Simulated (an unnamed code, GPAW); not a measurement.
# Accuracy in the optics of VSeS (model structure)

Settings are changed, step by step, from a base run on VSeS (model structure). The cell was made here by substitution or stacking, whether or not such a phase is known. The cell is first relaxed with the unnamed code.

Method: DFT, revPBE, plane-wave PAW (GPAW data sets), scalar-relativistic, RPA, optical limit, in GPAW 26.7.0.

## Step 1: Starting point

The cell holds 3 atoms: 1 Se, 1 V and 1 S. Cell: a = 3.240 Å, b = 3.240 Å, c = 29.723 Å, α = 90.0°, β = 90.0°, γ = 120.0°. The Se of the upper face replaced by S in a single layer of VSe2. Vacuum lies along c. The height across the vacuum is the one that the program set for its solve, not the one typed.

## Step 2: Relaxation

The structure was built or cut out here, so it is relaxed before any spectrum is computed.

This step: DFT, revPBE, plane-wave PAW, default files, scalar-relativistic, relaxation (unnamed code).

input.yaml

```yaml
crystal:
  lattice:
    - [3.2397519065, -2.9e-09, 0.0]
    - [-1.6198759508, 2.8057074545, 0.0]
    - [0.0, 0.0, 19.067]
  atoms:
    - { symbol: Se, position: [0.6666666667, 0.3333333333, 0.42233584] }
    - { symbol: V, position: [0.3333333333, 0.6666666667, 0.5], spin: 2.0 }
    - { symbol: S, position: [0.0, 0.0, 0.57766416] }
  periodic: [true, true, false]
magnetization:
  spin_polarized: true
kpoints:
  mp_grid: { grid: [8, 8, 1] }
scf:
  occupations: { method: fermi_dirac, width: 0.05 }
hamiltonian:
  xc: revpbe
output:
  forces: true
  stress: true
  write_density: true
  write_potential: true
  elf: true
  volumetric_format: npy
relax:
  f_tol: 0.02
  max_steps: 50
  cell: {}
```

Launch:

```
$ dft run input.yaml --threads 1 --pin off --max-ram 4096MiB --backend cpu --events-out ev --progress --plain --runs-dir out
```

Numbers of over 12 decimals in the logs are rounded to 6 here.

What it wrote:

```text
[...]
cell:  # Å, volume = 281.7773 Å³
    - [3.308562, -2.9253482613814468e-9, 0]
    - [-1.654281, 2.865299, 0]
    - [0, 0, 29.723290]
  atoms:
    - { symbol: Se, position: [0.666667, 0.333333, 0.268338] }
    - { symbol: V, position: [0.333333, 0.666667, 0.323580] }
    - { symbol: S, position: [-1.73031471426581e-19, 0, 0.370307] }
[key lines of the parts left out:]
SCF converged after 14 iterations
Magnetization: 0.7424 μB (17.8712 up, 17.1288 down)
Free energy (F): -9295.885155 eV
Fermi energy:    -5.111688 eV
P = ½ c Tr σ = 0.0169 N/m
```

Run time: 96 s. Hardware: 1 thread of Arm Neoverse V1, shared host; peak memory 0.54 GiB.

With the open boundary the program solves in a cell lengthened to 29.7 Å along the normal; volumes below are of that cell.

Step by step:

```csv
step,energy less that of the first step (eV),largest force component (eV/Å),volume (Å³)
1,0.0000,2.4067,270.18
2,-0.1965,0.4728,274.32
3,-0.2109,0.1046,280.73
4,-0.2117,0.0250,281.29
5,-0.2117,0.0052,281.78
6*,-0.2122,0.0052,281.78
```

Relaxation steps marked * repeat the geometry before them on a plane-wave basis chosen anew for their cell, so energy and pressure can jump there.

The run keeps the 6 symmetry operations that it works with, so distortions that break them were not tested.

```csv
cell as run,before,after,change
a (Å),3.240,3.309,+2.1 %
b (Å),3.240,3.309,+2.1 %
```

The atoms that moved most (Å, along periodic axes as changes of fractional coordinates times the final cell, across vacuum about the mean position):

```csv
atom,dx,dy,dz,length
V2,0.000,0.000,0.084,0.084
Se1,0.000,0.000,-0.077,0.077
S3,0.000,0.000,-0.008,0.008
```

Final coordinates:

```xyz
3
Lattice="3.3086 0.0000 0.0000 -1.6543 2.8653 0.0000 0.0000 0.0000 29.7233" Properties=species:S:1:pos:R:3
Se    1.6543    0.9551    7.9759
V     0.0000    1.9102    9.6179
S     0.0000    0.0000   11.0067
```

The relaxation ends with a largest force component of 0.0052 eV/Å.

## Step 3: Ground state

First the ground state: is it a metal or has it a gap?

This step: DFT, revPBE, plane-wave PAW (GPAW data sets), scalar-relativistic, ground state (GPAW 26.7.0).

The cell differs from the one that the last finished run ended in (c 29.723 → 19.067 Å).

gs.py

```python
from ase import Atoms
from ase.dft.bandgap import bandgap
from gpaw import GPAW, PW, FermiDirac

atoms = Atoms(['Se', 'V', 'S'],
              cell=[[3.308561980416, -0.000000002893, 0.000000000000],
                    [-1.654280987702, 2.865298726483, 0.000000000000],
                    [0.000000000000, 0.000000000000, 19.067000000000]],
              scaled_positions=[[0.666666666667, 0.333333333333, 0.420520631300],
                                [0.333333333333, 0.666666666667, 0.506637298100],
                                [1.000000000000, 0.000000000000, 0.579479368700]],
              pbc=[True, True, False])
atoms.set_initial_magnetic_moments([0.0, 2.0, 0.0])
atoms.calc = GPAW(mode=PW(500), xc='revPBE', kpts={'size': (8, 8, 1), 'gamma': True},
                  occupations=FermiDirac(0.05), maxiter=150, txt='gs.txt')
print('energy (eV)', atoms.get_potential_energy())
print('Fermi level (eV)', atoms.calc.get_fermi_level())
print('valence electrons', atoms.calc.get_number_of_electrons())
print('gap (eV)', bandgap(atoms.calc, output=None)[0])
print('direct gap (eV)', bandgap(atoms.calc, direct=True, output=None)[0])
print('moments', atoms.get_magnetic_moments().round(3).tolist())
atoms.calc.write('gs.gpw')
```

Launch:

```
$ OMP_NUM_THREADS=1 python gs.py
```

What it wrote:

```text
__  _  _
 | _ |_)|_||  |
 |__||  | ||/\| - 26.7.0

Versions:
  Python: 3.12.14
  ASE:    3.29.0
  Numpy:  2.5.5
  Scipy:  1.18.1
  Libxc:  7.0.0

Input parameters:
  mode=PW(ecut=500.0),
  kpts=MonkhorstPack(size=(8, 8, 1), gamma=True),
  maxiter=150,
  occupations=Occupations(name='fermi-dirac', width=0.05, fixmagmom=False),
  xc=XC(name='revPBE')

Diagonalizing LCAO Hamiltonian
Converting LCAO to pw mode

[...]
|         18 |         3.493 |     0.000 |         3.521 |     0.000 |
|        ... |               |           |               |           |
|         20 |         5.120 |     0.000 |         5.208 |     0.000 |

No gap
No difference between direct/indirect transitions
vacuum-level: 3.757  # V

--- standard output ---
energy (eV) -17.498058
Fermi level (eV) -1.367522
valence electrons 25.0
gap (eV) 0.0
direct gap (eV) 0.0
moments [-0.057, 0.769, -0.027]
[key lines of the parts left out:]
Converged in 15 steps
Free energy:     -17.502295
dipole moment: (-5.126703, -9.311333, -0.035445)  # |e|*Ang
```

This step gave:

| Item | Value |
| --- | --- |
| energy | -17.50 eV |
| Fermi energy | -1.368 eV |
| electrons | 25 |
| site moments | -0.057, 0.769, -0.027 μB |

There are states at the Fermi level within the smearing, so the occupations stay smeared and the carriers get a Drude term.

## Step 4: Bands for the response

The response needs many more empty bands than the density does.

This step: DFT, revPBE, plane-wave PAW (GPAW data sets), scalar-relativistic, bands at fixed density (GPAW 26.7.0).

nscf.py

```python
from ase.dft.bandgap import bandgap
from gpaw import GPAW, FermiDirac

calc = GPAW('gs.gpw').fixed_density(kpts={'size': (30, 30, 1), 'gamma': True}, nbands=53, convergence={'bands': 47},
                                    occupations=FermiDirac(0.05), txt='nscf.txt')
print('gap (eV)', bandgap(calc, output=None)[0])
print('direct gap (eV)', bandgap(calc, direct=True, output=None)[0])
print('top band over the Fermi level (eV)', min(calc.get_eigenvalues(kpt=k)[46] for k in range(len(calc.get_ibz_k_points()))) - calc.get_fermi_level())
calc.write('full.gpw', mode='all')
```

Launch:

```
$ OMP_NUM_THREADS=1 python nscf.py
```

What it wrote:

```text
Diagonalizing LCAO Hamiltonian
Converting LCAO to pw mode
convergence criteria:
- Maximum integral of absolute [eigenst]ate change: 4e-08 eV^2 / valence electron
maximum number of iterations: 150

SCF iterations
|iter     |      energy | eigst |  dens |  magmom |
|iter:   1||             | +3.50 |       |  +0.7524|
|iter:   2||             | +2.24 |       |  +0.7524|
|iter:   3||             | +1.50 |       |  +0.7524|
[...]
|iter:  14||             | -6.61 |       |  +0.7524|
|iter:  15||             | -7.04 |       |  +0.7524|
|iter:  16||             | -7.47c|       |  +0.7524|
SCF steps: 16
  __  _  _
 | _ |_)|_||  |
 |__||  | ||/\| - 26.7.0

Versions:
  Python: 3.12.14
  ASE:    3.29.0
  Numpy:  2.5.5
  Scipy:  1.18.1
  Libxc:  7.0.0

Input parameters:
  mode=PW(ecut=500.0),
  convergence={'bands': 47},
  gpts=array([ 18,  18, 100]),
  kpts=MonkhorstPack(size=(30, 30, 1), gamma=True),
  maxiter=150,
  nbands=53,
  occupations=Occupations(name='fermi-dirac', width=0.05, fixmagmom=False),
  parallel={},
  xc=XC(name='revPBE')

--- standard output ---
gap (eV) 0.0
direct gap (eV) 0.0
top band over the Fermi level (eV) 17.530830
```

## Step 5: Dielectric function, RPA

Transitions between filled and empty bands, summed over the zone, give the optical response, so mesh, band count and broadening shape it.

The induced potential is part of this response.

This step: DFT, revPBE, plane-wave PAW (GPAW data sets), scalar-relativistic, RPA, optical limit (GPAW 26.7.0).

df.py

```python
from gpaw.response.df import DielectricFunction

df = DielectricFunction('full.gpw', frequencies={'type': 'nonlinear', 'domega0': 0.03, 'omega2': 8},
                        ecut=50,
                        eta=0.05,
                        nbands=47,
                        truncation='2D',
                        rate=0.03,
                        txt='df.txt')
for direction in ['x', 'z']:
    df.get_polarizability(xc='RPA', direction=direction, filename=f'df_{direction}.csv')
```

Launch:

```
$ OMP_NUM_THREADS=1 python df.py
```

What it wrote:

```text
Using integrator: PointIntegrator
NonLinearFrequencyDescriptor(from 0.000 to 88.070 eV, 529 points)
Nonperiodic BCs:  [False False  True]
Using integrator: PointIntegrator
NonLinearFrequencyDescriptor(from 0.000 to 88.070 eV, 529 points)
Nonperiodic BCs:  [False False  True]
Using integrator: PointIntegrator

Calculating chi0 body with:
    Ground state adapter containing:
    Number of spins: 2
    Number of kpoints: 900
    Number of irreducible kpoints: 91
    Number of completely occupied states: 10
    Number of partially occupied states: 15

[...]
Integral kind: spectral function wings

Calculating drude chi0 with:
    Number of frequency points:529
    Plasma frequency decay rate: 0.03 eV

    Ground state adapter containing:
    Number of spins: 2
    Number of kpoints: 900
    Number of irreducible kpoints: 91
    Number of completely occupied states: 10
    Number of partially occupied states: 15

Symmetries of q_c:
    Direct symmetries (Uq -> q): 6
    Indirect symmetries (TUq -> q): 6
In total 12 allowed symmetries.

91 groups of equivalent kpoints. 89.888889% reduction.

Integral kind: intraband
Plasma frequency:
[[1.6 +0.j 0.  -0.j 0.  +0.j]
 [0.  -0.j 1.6 +0.j 0.  -0.j]
 [0.  +0.j 0.  -0.j 0.01-0.j]]
```

The absorbance of the free sheet, E ∥ x has structure finer than the step of the table below, so its rows give means over 0.5 eV, whole bins alone (the curve runs from 0.305 to 17.5 eV). Peaks (eV: height): 1.18: 11.4, 2.74: 7.41, 3.85: 12.8, 9.35: 11.1, 10.45: 12.4, 13.00: 7.52.

Sum at mesh points, not converged in k. The absorbance of the free sheet, E ∥ x by photon energy; means over each step:

```csv
photon energy (eV),"absorbance of the free sheet, E ∥ x (%)"
1.0,9.30
1.5,6.29
2.0,5.28
2.5,6.56
3.0,7.07
3.5,9.15
4.0,11.9
4.5,10.6
5.0,10.4
5.5,7.32
6.0,4.82
6.5,4.49
7.0,3.90
7.5,5.37
8.0,6.13
8.5,7.83
9.0,9.48
9.5,10.7
10.0,10.1
10.5,11.4
11.0,9.62
11.5,7.39
12.0,6.82
12.5,6.17
13.0,7.37
13.5,6.52
14.0,6.19
14.5,5.79
15.0,5.02
15.5,5.09
16.0,4.53
16.5,4.82
17.0,4.73
```

## Step 6: Local-field cutoff, 100 eV

Local fields come from the short-wavelength part of the response; the cutoff sets how many plane waves describe it.

df.py

```python
from gpaw.response.df import DielectricFunction

df = DielectricFunction('full.gpw', frequencies={'type': 'nonlinear', 'domega0': 0.03, 'omega2': 8},
                        ecut=100,
                        eta=0.05,
                        nbands=47,
                        truncation='2D',
                        rate=0.03,
                        txt='df.txt')
for direction in ['z']:
    df.get_polarizability(xc='RPA', direction=direction, filename=f'df_{direction}.csv')
```

Launch:

```
$ OMP_NUM_THREADS=1 python df.py
```

What it wrote:

```text
Using integrator: PointIntegrator
NonLinearFrequencyDescriptor(from 0.000 to 88.070 eV, 529 points)
Nonperiodic BCs:  [False False  True]
Using integrator: PointIntegrator
NonLinearFrequencyDescriptor(from 0.000 to 88.070 eV, 529 points)
Nonperiodic BCs:  [False False  True]
Using integrator: PointIntegrator

Calculating chi0 body with:
    Ground state adapter containing:
    Number of spins: 2
    Number of kpoints: 900
    Number of irreducible kpoints: 91
    Number of completely occupied states: 10
    Number of partially occupied states: 15

[...]
Integral kind: spectral function wings

Calculating drude chi0 with:
    Number of frequency points:529
    Plasma frequency decay rate: 0.03 eV

    Ground state adapter containing:
    Number of spins: 2
    Number of kpoints: 900
    Number of irreducible kpoints: 91
    Number of completely occupied states: 10
    Number of partially occupied states: 15

Symmetries of q_c:
    Direct symmetries (Uq -> q): 6
    Indirect symmetries (TUq -> q): 6
In total 12 allowed symmetries.

91 groups of equivalent kpoints. 89.888889% reduction.

Integral kind: intraband
Plasma frequency:
[[1.6 +0.j 0.  -0.j 0.  +0.j]
 [0.  -0.j 1.6 +0.j 0.  -0.j]
 [0.  +0.j 0.  -0.j 0.01-0.j]]
```

The runs together. Table of Im polarisability per area by photon energy; read off at these points:

```
photon energy (eV)  base run (Å)  local-field cutoff, 100 eV (Å)
              0.50       0.00157                         0.00158
              1.00       0.00458                         0.00459
              1.50       0.00308                         0.00305
              2.00       0.00288                         0.00276
              2.50       0.00534                         0.00523
              3.00       0.00968                         0.00957
              3.50       0.00626                         0.00636
              4.00       0.00745                         0.00757
              4.50       0.00717                         0.00729
              5.00        0.0118                          0.0120
              5.50        0.0164                          0.0168
              6.00        0.0204                          0.0205
              6.50        0.0936                          0.0926
              7.00        0.0604                          0.0600
              7.50         0.106                           0.104
              8.00         0.102                          0.0991
              8.50        0.0921                          0.0934
              9.00        0.0739                          0.0751
              9.50        0.0553                          0.0548
             10.00        0.0716                          0.0692
             10.50         0.114                           0.114
             11.00         0.115                           0.116
             11.50         0.133                           0.132
             12.00         0.149                           0.146
             12.34         0.210                           0.208
             12.50         0.202                           0.202
             13.00         0.193                           0.193
             13.50         0.180                           0.190
             14.00         0.160                           0.165
             14.50         0.150                           0.152
             15.00         0.175                           0.175
             15.50         0.224                           0.224
             16.00         0.250                           0.249
             16.50         0.272                           0.276
             17.00         0.359                           0.362
             17.07         0.371                           0.375
```

The most distinct maxima of the Im polarisability per area (base run) lie at 7.55, 12.34 and 17.07 eV, the highest at 17.1 eV. 

## Step 7: Carrier damping, 0.4 eV

The carriers' scattering rate is a typed number in the Drude term.

df.py

```python
from gpaw.response.df import DielectricFunction

df = DielectricFunction('full.gpw', frequencies={'type': 'nonlinear', 'domega0': 0.03, 'omega2': 8},
                        ecut=50,
                        eta=0.05,
                        nbands=47,
                        truncation='2D',
                        rate=0.4,
                        txt='df.txt')
for direction in ['x']:
    df.get_polarizability(xc='RPA', direction=direction, filename=f'df_{direction}.csv')
```

Launch:

```
$ OMP_NUM_THREADS=1 python df.py
```

What it wrote:

```text
Using integrator: PointIntegrator
NonLinearFrequencyDescriptor(from 0.000 to 88.070 eV, 529 points)
Nonperiodic BCs:  [False False  True]
Using integrator: PointIntegrator
NonLinearFrequencyDescriptor(from 0.000 to 88.070 eV, 529 points)
Nonperiodic BCs:  [False False  True]
Using integrator: PointIntegrator

Calculating chi0 body with:
    Ground state adapter containing:
    Number of spins: 2
    Number of kpoints: 900
    Number of irreducible kpoints: 91
    Number of completely occupied states: 10
    Number of partially occupied states: 15

[...]
Integral kind: spectral function wings

Calculating drude chi0 with:
    Number of frequency points:529
    Plasma frequency decay rate: 0.4 eV

    Ground state adapter containing:
    Number of spins: 2
    Number of kpoints: 900
    Number of irreducible kpoints: 91
    Number of completely occupied states: 10
    Number of partially occupied states: 15

Symmetries of q_c:
    Direct symmetries (Uq -> q): 6
    Indirect symmetries (TUq -> q): 6
In total 12 allowed symmetries.

91 groups of equivalent kpoints. 89.888889% reduction.

Integral kind: intraband
Plasma frequency:
[[1.6 +0.j 0.  -0.j 0.  +0.j]
 [0.  -0.j 1.6 +0.j 0.  -0.j]
 [0.  +0.j 0.  -0.j 0.01-0.j]]
```

The runs together. Absorbance of the free sheet against photon energy; read off at these points:

```
photon energy (eV)  base run (%)  carrier damping, 0.4 eV (%)
              0.50          3.74                            -
              1.00          9.62                            -
              1.18          11.4                            -
              1.50          5.92                         6.53
              2.00          5.03                         5.41
              2.50          6.77                         7.01
              3.00          7.01                         7.18
              3.50          8.49                         8.61
              3.85          12.8                         12.9
              4.00          12.4                         12.4
              4.50          10.7                         10.8
              4.89          11.4                         11.5
              5.00          10.3                         10.4
              5.50          7.54                         7.59
              6.00          4.66                         4.71
              6.50          4.63                         4.67
              7.00          3.70                         3.73
              7.50          5.44                         5.46
              8.00          5.91                         5.94
              8.50          7.31                         7.33
              9.00          9.34                         9.36
              9.35          11.1                         11.1
              9.50          11.0                         11.1
             10.00          10.1                         10.1
             10.50          12.2                         12.2
             11.00          10.1                         10.1
             11.50          6.96                         6.97
             12.00          6.96                         6.97
             12.50          6.10                         6.11
             13.00          7.52                         7.53
             13.50          6.64                         6.65
             14.00          6.27                         6.28
             14.50          5.93                         5.94
             15.00          5.08                         5.09
             15.50          5.33                         5.34
             16.00          4.46                         4.47
             16.50          4.86                         4.86
             17.00          4.67                         4.67
```

(Part 1 of 2 ends here.)

[Machine, clock and banner lines and Python warnings are left out of the logs.]

[Logs are printed without paths, hosts, clocks, repeated set-up lines and the standing remarks that a program may print on its own settings, such as how far it seeks lower states.]

[Hosts, paths, dates, database ids (printed as entryN), source tags and the programs' standing remarks are cut or masked in the printed files.]
